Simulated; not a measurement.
## CoTe: which magnetic order is lowest

Wanted: the moments of CoTe and the energy of each order that was tried.

Main program and level: unnamed code; PBEsol with U = 3.5 eV on Co d; plane-wave spin-polarised DFT, collinear, default PAW files, self-consistent single point.

The database entry behind the starting cell differs from later determinations by our own check (0.1 to 0.3 % short, probably kX units), so it need not match the best structure at ambient conditions.

## (1) Starting point

Symmetry: P6_3/mmc, No. 194, hexagonal system. The conventional cell has a = 3.886 Å, b = 3.886 Å, c = 5.360 Å, α = 90.00°, β = 90.00°, γ = 120.00°. Co has 6 Te at 2.61 Å and 2 Co at 2.68 Å nearest. Nearest to Te lie 6 Co at 2.61 Å. Farther neighbours and most contacts between anions are not listed.

As a file:

```cif
data_structure
_symmetry_space_group_name_H-M 'P6_3/mmc'
_symmetry_Int_Tables_number 194
_cell_length_a 3.8860
_cell_length_b 3.8860
_cell_length_c 5.3600
_cell_angle_alpha 90.000
_cell_angle_beta 90.000
_cell_angle_gamma 120.000
_cell_volume 70.10
loop_
_atom_site_label
_atom_site_type_symbol
_atom_site_symmetry_multiplicity
_atom_site_Wyckoff_symbol
_atom_site_fract_x
_atom_site_fract_y
_atom_site_fract_z
_atom_site_occupancy
Co1 Co 2 a 0.00000 0.00000 0.00000 1
Te1 Te 2 c 0.33333 0.66667 0.25000 1
```

## (2) Run 1 (ferro ++)

The first start has every moment pointing the same way.

File input.yaml:

```yaml
crystal:
  lattice:
    - [3.886, 0.0, 0.0]
    - [-1.943, 3.3653747191, 0.0]
    - [0.0, 0.0, 5.36]
  atoms:
    - { symbol: Co, position: [0.0, 0.0, 0.0], spin: 3.0 }
    - { symbol: Co, position: [0.0, 0.0, 0.5], spin: 3.0 }
    - { symbol: Te, position: [0.3333333333, 0.6666666667, 0.25] }
    - { symbol: Te, position: [0.6666666667, 0.3333333333, 0.75] }
magnetization:
  spin_polarized: true
kpoints:
  mp_grid: { grid: [8, 8, 6] }
hamiltonian:
  xc: pbesol
  hubbard: { sites: [{ species: Co, l: d, u_eff: 3.5 }] }
scf:
  occupations: { method: fermi_dirac, width: 0.1 }
  lower_state_search: "off"
checkpoint:
  write: ground.run
  compress: false
  write_wavefunctions: false
  write_every: 100000
output:
  write_density: true
  write_potential: true
  elf: true
  volumetric_format: npy
```

Run with:

```
$ dft run input.yaml --threads 4 --pin off --max-ram 8192MiB --backend cpu --events-out ev --progress --plain --runs-dir out
```

Numbers of over 12 decimals in the logs are rounded to 6 here.

Output:

```text
Co: projections on atomic orbitals take those of the free atom [Ne] 3s2 3p6 3d7 4s2, of charge +0.00 (hamiltonian.pseudopotentials.projection_atoms); the dataset's partial waves leave at most 1.4e-6 of an orbital's norm unspanned inside its sphere
Te: projections on atomic orbitals take those of the free atom [Kr] 4d10 5s2 5p4, of charge +0.00 (hamiltonian.pseudopotentials.projection_atoms); the dataset's partial waves leave at most 7.8e-6 of an orbital's norm unspanned inside its sphere
Engine: dft, aarch64-unknown-linux-gnu
Pseudopotentials: kind: paw
Pseudopotential: Co, paw, valence charge 17, recommended cutoff 420 eV (normal), Co.paw
Pseudopotential: Te, paw, valence charge 16, recommended cutoff 420 eV (normal), Te.paw
Functional definition: PBEsol
  exchange = pbesol_x
  correlation = pbesol_c
Crystal: 4 atoms, lattice volume = 70.097 Å³
Basis set: ecut = 420 eV, 1397 PW (Γ)
Bands: 44, of which v1, the nominal top of the filled ones, is band 33 counted from 1 (32 counted from 0)
Symmetry: 24 space group operations
Space group: P63/mmc (ITA 194), of the structure as read, at distance tolerance 4.1e-5 Å
Magnetic group: BNS 194.263 (UNI 1493), of the structure as read, at distance tolerance 4.1e-5 Å
k-points: 40 of 384
Non-local potential: Co, projectors of the file, l = 0: 3, l = 1: 2, l = 2: 3, l = 3: 1
Non-local potential: Te, projectors of the file, l = 0: 2, l = 1: 2, l = 2: 2, l = 3: 2
PAW form: soft (Blöchl's): semilocal exchange-correlation on the pseudo side does not see the compensation charge
PAW frozen core: Co, regenerated for the run's functional, and the local potential with it (the file was generated under x = pbe(κ = 0.804, μ = 0.219515), c = pbe(β = 0.066725))
PAW frozen core: Te, regenerated for the run's functional, and the local potential with it (the file was generated under x = pbe(κ = 0.804, μ = 0.219515), c = pbe(β = 0.066725))
PAW one-centre angular grid: Co, 590 points (default); XC on 64 Gauss nodes
PAW one-centre angular grid: Te, 590 points (default); XC on 64 Gauss nodes
Initial density: superposition of atomic densities (chi_scale 0.1, normalization cell)
Starting moments: Σ|m| = 6 μB on 2 of 4 sites
Initial wavefunctions: pseudopotential atomic-orbital guess
Functional: x = pbesol(κ = 0.804, μ = 0.123457), c = pbesol(β = 0.046)
SCF iter   1: F=—  HF=-23984.613555 eV  |F-HF|=—  |Δ(HF+E_count)|=         —  Δρ=1.99e-1 (↑4.59e-2 ↓1.99e-1)  dr2=1.96e1  dr2_m=9.04e0  M=2.311 μB ∫|m|=2.725 μB  β_m=0.30  ethr=3.10e-3  ⟨swp⟩=7.8  Hψ=14260  notcnv=0  defer=18
preconditioner: auto → Kerker (q_TF=auto, 2.701 Å⁻¹)  [metal: Δε(μ)=0.027 eV  Ē_g=10.814 eV  σ=0.100 eV  W_gap=0.07  n_scr=22 (ndim 8)  ℏωp=24.3 eV  f_vac=0.000  D(μ)=3.06/eV (n_scr^D=22)]
spin=Collinear: Kerker preconditioning applied to the charge; magnetization (m = ρ↑ − ρ↓) channel mixes plain (no charge-response kernel on spin).
SCF iter   2: F=—  HF=-23983.740451 eV  |F-HF|=—  |Δ(HF+E_count)|=   8.73e-1  Δρ=9.85e-2 (↑9.85e-2 ↓6.11e-2)  dr2=1.22e0  dr2_m=3.71e0  M=3.536 μB ∫|m|=3.874 μB  β_m=0.30  ethr=3.10e-3  ⟨swp⟩=3.0  Hψ=8014  notcnv=0  defer=205
Mixer restart at iter 2: flushing history
spin-set hold released at iteration 2 (the charge has settled, or the pull on large starting moments outlasts its swing): the magnetisation degrees of freedom join the quasi-Newton model from the next iteration; the mixer history was flushed
SCF iter   3: F=—  HF=-23984.172918 eV  |F-HF|=—  |Δ(HF+E_count)|=   4.32e-1  Δρ=8.42e-2 (↑6.46e-2 ↓8.42e-2)  dr2=1.57e0  dr2_m=3.39e0  M=2.996 μB ∫|m|=3.408 μB  β_m=0.65  ethr=1.85e-3  ⟨swp⟩=2.1  Hψ=5601  notcnv=0  defer=196
SCF iter   4: F=—  HF=-23984.946101 eV  |F-HF|=—  |Δ(HF+E_count)|=   7.73e-1  Δρ=4.39e-2 (↑4.39e-2 ↓2.72e-2)  dr2=3.61e-1  dr2_m=6.64e-1  M=2.911 μB ∫|m|=3.355 μB  β_m=0.82  ethr=1.85e-3  ⟨swp⟩=2.5  Hψ=4573  notcnv=0  defer=196
SCF iter   5: F=—  HF=-23985.494091 eV  |F-HF|=—  |Δ(HF+E_count)|=   5.48e-1  Δρ=2.47e-2 (↑1.11e-2 ↓2.47e-2)  dr2=6.16e-1  dr2_m=3.92e-2  M=2.514 μB ∫|m|=3.257 μB  β_m=0.91  ethr=5.47e-4  ⟨swp⟩=2.5  Hψ=5961  notcnv=0  defer=207
SCF iter   6: F=—  HF=-23985.496892 eV  |F-HF|=—  |Δ(HF+E_count)|=   2.80e-3  Δρ=1.01e-2 (↑3.83e-3 ↓1.01e-2)  dr2=9.26e-2  dr2_m=8.63e-3  M=2.377 μB ∫|m|=3.237 μB  β_m=0.96  ethr=5.47e-4  ⟨swp⟩=2.0  Hψ=4050  notcnv=0  defer=207
SCF iter   7: F=—  HF=-23985.510980 eV  |F-HF|=—  |Δ(HF+E_count)|=   1.41e-2  Δρ=3.98e-3 (↑3.98e-3 ↓3.67e-3)  dr2=2.36e-2  dr2_m=6.23e-4  M=2.284 μB ∫|m|=3.221 μB  β_m=0.98  ethr=1.40e-4  ⟨swp⟩=2.0  Hψ=5300  notcnv=0  defer=214
SCF iter   8: F=—  HF=-23985.513136 eV  |F-HF|=—  |Δ(HF+E_count)|=   2.16e-3  Δρ=2.25e-3 (↑1.91e-3 ↓2.25e-3)  dr2=6.06e-4  dr2_m=2.32e-3  M=2.309 μB ∫|m|=3.258 μB  β_m=0.99  ethr=3.57e-5  ⟨swp⟩=1.8  Hψ=4143  notcnv=0  defer=214
SCF iter   9: F=—  HF=-23985.515598 eV  |F-HF|=—  |Δ(HF+E_count)|=   2.46e-3  Δρ=1.20e-3 (↑1.06e-3 ↓1.20e-3)  dr2=1.90e-3  dr2_m=1.10e-4  M=2.297 μB ∫|m|=3.255 μB  β_m=0.99  ethr=9.18e-7  ⟨swp⟩=2.0  Hψ=5861  notcnv=0  defer=214
SCF iter  10: F=—  HF=-23985.515382 eV  |F-HF|=—  |Δ(HF+E_count)|=   2.16e-4  Δρ=1.07e-3 (↑1.84e-4 ↓1.07e-3)  dr2=5.13e-4  dr2_m=2.27e-4  M=2.294 μB ∫|m|=3.249 μB  β_m=0.96  ethr=9.18e-7  ⟨swp⟩=2.0  Hψ=5790  notcnv=0  defer=214
SCF iter  11: F=—  HF=-23985.515695 eV  |F-HF|=—  |Δ(HF+E_count)|=   3.13e-4  Δρ=2.41e-4 (↑4.55e-5 ↓2.41e-4)  dr2=2.51e-5  dr2_m=9.78e-6  M=2.297 μB ∫|m|=3.250 μB  β_m=0.98  ethr=7.77e-7  ⟨swp⟩=2.0  Hψ=3878  notcnv=0  defer=214
SCF iter  12: F=—  HF=-23985.515718 eV  |F-HF|=—  |Δ(HF+E_count)|=   2.24e-5  Δρ=4.22e-5 (↑4.22e-5 ↓3.23e-5)  dr2=3.36e-7  dr2_m=7.03e-7  M=2.298 μB ∫|m|=3.250 μB  β_m=0.99  ethr=3.81e-8  ⟨swp⟩=2.0  Hψ=5520  notcnv=0  defer=214
SCF iter  13: F=—  HF=-23985.515718 eV  |F-HF|=—  |Δ(HF+E_count)|=   3.83e-7  Δρ=1.10e-5 (↑9.43e-6 ↓1.10e-5)  dr2=1.42e-7  dr2_m=1.34e-8  M=2.298 μB ∫|m|=3.250 μB  β_m=0.98  ethr=1.52e-10  ⟨swp⟩=9.4  Hψ=14116  notcnv=0
iter 14 met the thresholds in force, and the SCF goes on: an eigenvalue changes by 0.76 meV, over its tolerance of 0.50 meV (output.eigenvalues, Limitations)
SCF iter  14: F=-23985.515718 eV  HF=-23985.515718 eV  |F-HF|=2.50e-8  |Δ(HF+E_count)|=   4.91e-8  Δρ=6.79e-6 (↑1.51e-6 ↓6.79e-6)  dr2=3.88e-8  dr2_m=6.16e-9  M=2.298 μB ∫|m|=3.250 μB  β_m=0.99  ethr=1.52e-10  ⟨swp⟩=2.7  Hψ=7501  notcnv=0
SCF iter  15: F=-23985.515718 eV  HF=-23985.515718 eV  |F-HF|=6.28e-9  |Δ(HF+E_count)|=   1.17e-9  Δρ=2.06e-6 (↑1.35e-6 ↓2.06e-6)  dr2=7.33e-9  dr2_m=1.11e-10  M=2.298 μB ∫|m|=3.250 μB  ethr=5.87e-11  ⟨swp⟩=1.0  Hψ=7208  notcnv=0
SCF 1 converged in 15 iterations: F = -23985.515718 eV  dr2 = 7.33e-9
  greatest PAW one-centre occupation: 1.003 electrons in one spin orbital (limit 2), on the Co atom at site 1 (counted from 0), in its partial waves of l = 1
SCF converged after 15 iterations
an eigenvalue changed by more than its tolerance at an iteration that met the thresholds in force, so the SCF went on 1 time: the last check found none over its tolerance
Magnetization: 2.2984 μB (34.1492 up, 31.8508 down)
Absolute magnetization: 3.2528 μB (∫|ρ↑−ρ↓|, with the PAW one-centre terms)
Spin contamination: 0.3951 ħ² per cell (⟨S²⟩ above its minimum at these occupations)
Per-site moments (μB) at R_I (Å): [(1.376710, 1.077981), (1.376710, 1.077981), (-0.131116, 1.077981), (-0.131116, 1.077981)]
Free energy (F): -23985.515718 eV
Harris-Foulkes:  -23985.515718 eV  (|F-HF|=6.28e-9)
Internal energy: -23985.467373 eV  (E = F + TS)
E sigma→0 (E₀):  -23985.491545 eV
Entropy (-TS):   -0.048346 eV (-12.086 meV/atom)
Fermi energy:    15.371212 eV
--- Per-component energies (eV) ---
  E_band       = -926.091573
  E_kinetic    = 1275.626728
  E_local      = -8671.655530  (includes V_loc(G=0)·N_el)
  E_nonlocal   = 321.130925
  E_hartree    = 4275.680231
  E_xc         = -562.925358
  E_vxc        = -618.388166  (∫ρ·V_xc dr)
  E_hubbard    = 2.726663  (on-site DFT+U / exact-exchange correction)
  E_vhub       = -22.494239  (the Hubbard potential's part of the band-sum identity)
  E_paw        = -12150.988381  (= ΣΔE_a)
  E_vpaw       = -1761.680184  (= ΣTr[D̂ρ^β])
  E_aug_tail   = -0.000247  (compensation charges beyond the density's cutoff)
  E_ewald      = -8476.188872
  E_core_change = 1.126469  (= ΣΔE_core)
  E_smearing   = -0.048346  (= −TS)
  E_closure    = 0.000000  (closes the sum)
  Σ components = -23985.515718   (vs F -23985.515718, Δ=0.00e0)
--- Band table (eV; the first three rows and the last of 80) ---
  k-point 0 ↑: bands = [... 29 lower, 12.7458, 14.4367, 14.8490, 14.8490, 16.8220, 16.8220, 17.1012, 18.0400, ... 7 higher]
  k-point 1 ↑: bands = [... 29 lower, 12.6458, 14.2485, 15.1052, 15.1052, 16.3492, 16.7666, 16.7666, 18.3264, ... 7 higher]
  k-point 2 ↑: bands = [... 29 lower, 12.4238, 13.8985, 14.9549, 15.6554, 15.6554, 16.5750, 16.5750, 19.0680, ... 7 higher]
  k-point 39 ↓: bands = [... 29 lower, 13.6719, 13.9468, 13.9468, 16.7486, 16.7486, 19.1391, 19.1391, 20.9536, ... 7 higher]
Occupation matrices written to <dir>
```

Wall time 6 s (4 threads of Arm Neoverse V2, shared host); peak memory 0.54 GiB; 22 s of CPU time.

In the SCF lines HF is the Harris–Foulkes energy and dr2 the Hartree energy of the density residual, in eV; the loop may stop once dr2 is under the threshold and the program's other checks hold. Hψ counts applications of the Hamiltonian.

Site moment by atom:

```csv
atom,site moment (μB)
Co1,1.38
Co2,1.38
Te3,-0.13
Te4,-0.13
```

The run ends ferromagnetic, with moments up to 1.38 μB.

Spin density in the ac plane at fractional y = 0.000, with atoms of Co within 0.2 Å of it.

Ten even steps from '_' (0.0 e/Å³) to '@' (4.6 e/Å³), each cell a mean:
```
++::____________________..--
____________________________
____________________________
____________________________
____________________________
____________________________
____________________________
....______________________..
##--____________________..==
@@==____________________..++
::..______________________..
____________________________
____________________________
____________________________
____________________________
____________________________
____________________________
==::____________________..::
@@==____________________..++
```
Columns run along a (3.9 Å), rows up along c (5.4 Å). Atoms in or near the plane, at fractional coordinates: Co at (0.00, 0.00), Co at (0.00, 0.50).

Valence density in the ac plane at fractional y = 0.000, with atoms of Co within 0.2 Å of it. It is the smooth field of the valence electrons, not physical close to the nuclei.

Ten steps, logarithmic in the rise over the least value, from '0' (0 e/Å³) to '9' (47 e/Å³), each cell a mean:
```
87410000000257
64200000000135
22100000000012
00000000000000
00000000000000
10000000000000
32100000000012
65310000000136
97410000000258
98410000000268
76310000000146
43100000000023
11000000000001
00000000000000
00000000000000
11000000000001
43200000000124
86310000000247
98410000000268
```
Columns run along a (3.9 Å), rows up along c (5.4 Å). Atoms in or near the plane, at fractional coordinates: Co at (0.00, 0.00), Co at (0.00, 0.50).

ELF in the ac plane at fractional y = 0.000, with atoms of Co within 0.2 Å of it. It is the smooth field of the valence electrons, not physical close to the nuclei.

Ten even steps from '0' (0.15) to '9' (0.97), each cell a mean:
```
97200111110038
53001233320014
10002444432000
00024444443100
01124443444210
00023444443100
10002343432001
64101222220015
97200111110048
98300111110159
75100222210026
31002333331002
00013444443100
00124444443210
00124444443210
00013444442000
32001333321002
86200111110037
98300100100159
```
Columns run along a (3.9 Å), rows up along c (5.4 Å). Atoms in or near the plane, at fractional coordinates: Co at (0.00, 0.00), Co at (0.00, 0.50).

## (3) Start 2: antiferro +−

Opposed moments come next; the k mesh has the same density, so that energies compare.

input.yaml, the sections that differ from step 2:

```yaml
crystal:
  lattice:
    - [3.886, 0.0, 0.0]
    - [-1.943, 3.3653747191, 0.0]
    - [0.0, 0.0, 5.36]
  atoms:
    - { symbol: Co, position: [0.0, 0.0, 0.0], spin: 3.0 }
    - { symbol: Co, position: [0.0, 0.0, 0.5], spin: -3.0 }
    - { symbol: Te, position: [0.3333333333, 0.6666666667, 0.25] }
    - { symbol: Te, position: [0.6666666667, 0.3333333333, 0.75] }
# magnetization, kpoints, hamiltonian, scf, checkpoint: as in step 2
# output: removed
```

Output:

```text
[...]
Crystal: 4 atoms, lattice volume = 70.097 Å³
Basis set: ecut = 420 eV, 1397 PW (Γ)
Bands: 44, of which v1, the nominal top of the filled ones, is band 33 counted from 1 (32 counted from 0)
Symmetry: 12 space group operations
[...]
k-points: 50 of 384
[...]
Starting moments: Σ|m| = 6 μB on 2 of 4 sites
Starting magnetic order: altermagnet, g-wave, bulk spin-momentum locking; spin-degenerate planes through Γ normal to [0 0 1], [1 -1 0], [1 2 0], [2 1 0] of the run's lattice
[...]
SCF iter   1: F=—  HF=-23984.623947 eV  |F-HF|=—  |Δ(HF+E_count)|=         —  Δρ=1.43e-1 (↑1.43e-1 ↓1.43e-1)  dr2=1.96e1  dr2_m=8.79e0  M=-0.000 μB ∫|m|=2.790 μB  β_m=0.30  ethr=3.10e-3  ⟨swp⟩=5.7  Hψ=16429  notcnv=0  defer=103
[...]
SCF iter  17: F=-23985.112518 eV  HF=-23985.112518 eV  |F-HF|=2.78e-8  |Δ(HF+E_count)|=   3.90e-8  Δρ=4.02e-6 (↑4.02e-6 ↓3.95e-6)  dr2=4.25e-8  dr2_m=9.64e-10  M=0.000 μB ∫|m|=2.951 μB  ethr=1.10e-10  ⟨swp⟩=1.0  Hψ=9871  notcnv=0
SCF 1 converged in 17 iterations: F = -23985.112518 eV  dr2 = 4.25e-8
[...]
SCF converged after 17 iterations
[...]
Magnetization: 0.0000 μB (33.0000 up, 33.0000 down)
Absolute magnetization: 2.9582 μB (∫|ρ↑−ρ↓|, with the PAW one-centre terms)
[...]
Per-site moments (μB) at R_I (Å): [(1.318178, 1.077981), (-1.318171, 1.077981), (8.527610595178383e-8, 1.077981), (8.527610593342632e-8, 1.077981)]
Free energy (F): -23985.112518 eV
[...]
Internal energy: -23985.022678 eV  (E = F + TS)
E sigma→0 (E₀):  -23985.067598 eV
Entropy (-TS):   -0.089840 eV (-22.460 meV/atom)
Fermi energy:    15.209720 eV
[...]
Occupation matrices written to <dir>
```

Wall time 7.2 s (4 threads); peak memory 0.59 GiB; 27 s of CPU time.

Site moment by atom:

```csv
atom,site moment (μB)
Co1,1.32
Co2,-1.32
Te3,0.00
Te4,0.00
```

The run ends antiferromagnetic, with moments up to 1.32 μB, 101 meV an atom above the first run in free energy.

## (4) Order 3, typed as antiferro q=(0,1/2,0) +−−+

Wavevectors q are in fractions of the reciprocal vectors of the first cell as typed.

The cell is doubled to 8 atoms to hold this order.

input.yaml, the sections that differ from step 3:

```yaml
crystal:
  lattice:
    - [3.886, 0.0, 0.0]
    - [-3.886, 6.7307494382, 0.0]
    - [0.0, 0.0, 5.36]
  atoms:
    - { symbol: Co, position: [0.0, 0.0, 0.0], spin: 3.0 }
    - { symbol: Co, position: [0.0, 0.5, 0.0], spin: -3.0 }
    - { symbol: Co, position: [0.0, 0.0, 0.5], spin: -3.0 }
    - { symbol: Co, position: [0.0, 0.5, 0.5], spin: 3.0 }
    - { symbol: Te, position: [0.3333333333, 0.3333333334, 0.25] }
    - { symbol: Te, position: [0.3333333333, 0.8333333333, 0.25] }
    - { symbol: Te, position: [0.6666666667, 0.1666666666, 0.75] }
    - { symbol: Te, position: [0.6666666667, 0.6666666666, 0.75] }
kpoints:
  mp_grid: { grid: [8, 4, 6] }
# magnetization, hamiltonian, scf, checkpoint: as in step 3
```

Output:

```text
[...]
Crystal: 8 atoms, lattice volume = 140.195 Å³
Basis set: ecut = 420 eV, 2759 PW (Γ)
Bands: 87, of which v1, the nominal top of the filled ones, is band 66 counted from 1 (65 counted from 0)
Symmetry: 8 space group operations
[...]
k-points: 52 of 192
[...]
Starting moments: Σ|m| = 12 μB on 4 of 8 sites
[...]
Free energy (F): -47970.935837 eV
[...]
Internal energy: -47970.865175 eV  (E = F + TS)
E sigma→0 (E₀):  -47970.900506 eV
Entropy (-TS):   -0.070662 eV (-8.833 meV/atom)
Fermi energy:    15.316666 eV
[...]
Occupation matrices written to <dir>
[key lines of the parts left out:]
SCF converged after 15 iterations
Magnetization: 0.0000 μB (66.0000 up, 66.0000 down)
```

The job ended after 16 s (4 threads; peak memory 1.3 GiB).

Site moment by atom:

```csv
atom,site moment (μB)
Co1,1.43
Co2,-1.43
Co3,-1.43
Co4,1.43
Te5,0.00
Te6,0.00
Te7,0.00
Te8,0.00
```

The run ends antiferromagnetic, with moments up to 1.43 μB, 11.9 meV an atom above the first run in free energy.

## (5) Run 4 (antiferro q=(0,1/2,0) +−+−)

A self-consistent run from these starting moments shows which magnetic state they lead to.

The cell is doubled to 8 atoms to hold this order.

input.yaml: that of step 4 with these lines changed.

```diff
@@ -8,4 +8,4 @@
     - { symbol: Co, position: [0.0, 0.5, 0.0], spin: -3.0 }
-    - { symbol: Co, position: [0.0, 0.0, 0.5], spin: -3.0 }
-    - { symbol: Co, position: [0.0, 0.5, 0.5], spin: 3.0 }
+    - { symbol: Co, position: [0.0, 0.0, 0.5], spin: 3.0 }
+    - { symbol: Co, position: [0.0, 0.5, 0.5], spin: -3.0 }
     - { symbol: Te, position: [0.3333333333, 0.3333333334, 0.25] }
```

Output:

```text
[...]
Crystal: 8 atoms, lattice volume = 140.195 Å³
Basis set: ecut = 420 eV, 2759 PW (Γ)
Bands: 87, of which v1, the nominal top of the filled ones, is band 66 counted from 1 (65 counted from 0)
Symmetry: 8 space group operations
[...]
k-points: 52 of 192
[...]
Starting moments: Σ|m| = 12 μB on 4 of 8 sites
[...]
Per-site moments (μB) at R_I (Å): [(1.424868, 1.077981), (-1.424836, 1.077981), (1.424868, 1.077981), (-1.424836, 1.077981), (-0.00284782, 1.077981), (0.00284842, 1.077981), (0.00284842, 1.077981), (-0.00284782, 1.077981)]
Free energy (F): -47970.462958 eV
[...]
Internal energy: -47970.317804 eV  (E = F + TS)
E sigma→0 (E₀):  -47970.390381 eV
Entropy (-TS):   -0.145154 eV (-18.144 meV/atom)
Fermi energy:    15.388267 eV
[...]
Occupation matrices written to <dir>
[key lines of the parts left out:]
SCF converged after 24 iterations
Magnetization: 0.0001 μB (66.0000 up, 66.0000 down)
```

Wall time 48 s (4 threads); peak memory 1.3 GiB.

The run ends antiferromagnetic, with moments up to 1.42 μB, 71.1 meV an atom above the first run in free energy.

[end of part 1 of 2]

[Logs and program files are shortened in this print: banners, set-up blocks, solver, clock and traceback lines can be left out without a mark of their own.]

[Logs are printed without paths, hosts, clocks, repeated set-up lines and the standing remarks that a program may print on its own settings, such as how far it seeks lower states.]

[Hosts, paths, dates, database ids (printed as entryN), source tags and the programs' standing remarks are cut or masked in the printed files.]

[Where a cell is said to come from a database of computed structures, the database is the Materials Project.]
